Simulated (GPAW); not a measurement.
Planning a run of GPAW 26.7.0 on CdMoO4 (I4_1/a). The input:

```python
import json
import numpy as np
from gpaw.mpi import world
from ase import Atoms
from gpaw import GPAW, PW, FermiDirac

atoms = Atoms(['Cd', 'Cd', 'Mo', 'Mo', 'O', 'O', 'O', 'O', 'O', 'O', 'O', 'O'],
    cell=[[-2.5780000000, 2.5780000000, 5.5980000000],
      [2.5780000000, -2.5780000000, 5.5980000000],
      [2.5780000000, 2.5780000000, -5.5980000000]],
    scaled_positions=[[0.7500000000, 0.2500000000, 0.5000000000],
      [0.0000000000, 0.0000000000, 0.0000000000],
      [0.2500000000, 0.7500000000, 0.5000000000],
      [0.5000000000, 0.5000000000, 0.0000000000],
      [0.0081000000, 0.9071000000, 0.5810000000],
      [0.6571000000, 0.5761000000, 0.3990000000],
      [0.3261000000, 0.4271000000, 0.4190000000],
      [0.1771000000, 0.2581000000, 0.6010000000],
      [0.7419000000, 0.3429000000, 0.9190000000],
      [0.0929000000, 0.6739000000, 0.1010000000],
      [0.4239000000, 0.8229000000, 0.0810000000],
      [0.5729000000, 0.9919000000, 0.8990000000]],
    pbc=(True, True, True))
calc = GPAW(mode=PW(600),
    xc='LDA',
    kpts={'size': (6, 6, 6), 'gamma': True},
    occupations=FermiDirac(0.001),
    nbands=-12,
    convergence={'density': 1e-6, 'bands': -3},
    maxiter=100,
    txt='gs.txt')
atoms.calc = calc
res = {'energy': atoms.get_potential_energy()}
kpts = calc.get_ibz_k_points()
res['kpts'] = kpts
res['eigenvalues'] = [calc.get_eigenvalues(kpt=k) for k in range(len(kpts))]
res['n_electrons'] = calc.get_number_of_electrons()
calc.write('gs.gpw')

if world.rank == 0:
    with open('result.json', 'w') as f:
        json.dump(res, f, default=lambda x: x.tolist())
```

```sh
mpirun -n 8 gpaw python run.py
```

Question: How long will it take on 8 MPI ranks of Arm Neoverse V1, shared host, and how much memory?

It took 100 s; on shared hardware allow 50 s to 3.3 min. Peak host memory was 2.1 GiB.

[Paths, hosts, dates, memory and timing lines, banners, echoed tables and standing remarks are left out of the program output.]

[Logs are printed without paths, hosts, clocks, repeated set-up lines and the standing remarks that a program may print on its own settings, such as how far it seeks lower states.]

[Runs of the session that timed out or met a known fault of the program may be left out.]

[Hosts, paths, dates, database ids (printed as entryN), source tags and the programs' standing remarks are cut or masked in the printed files.]
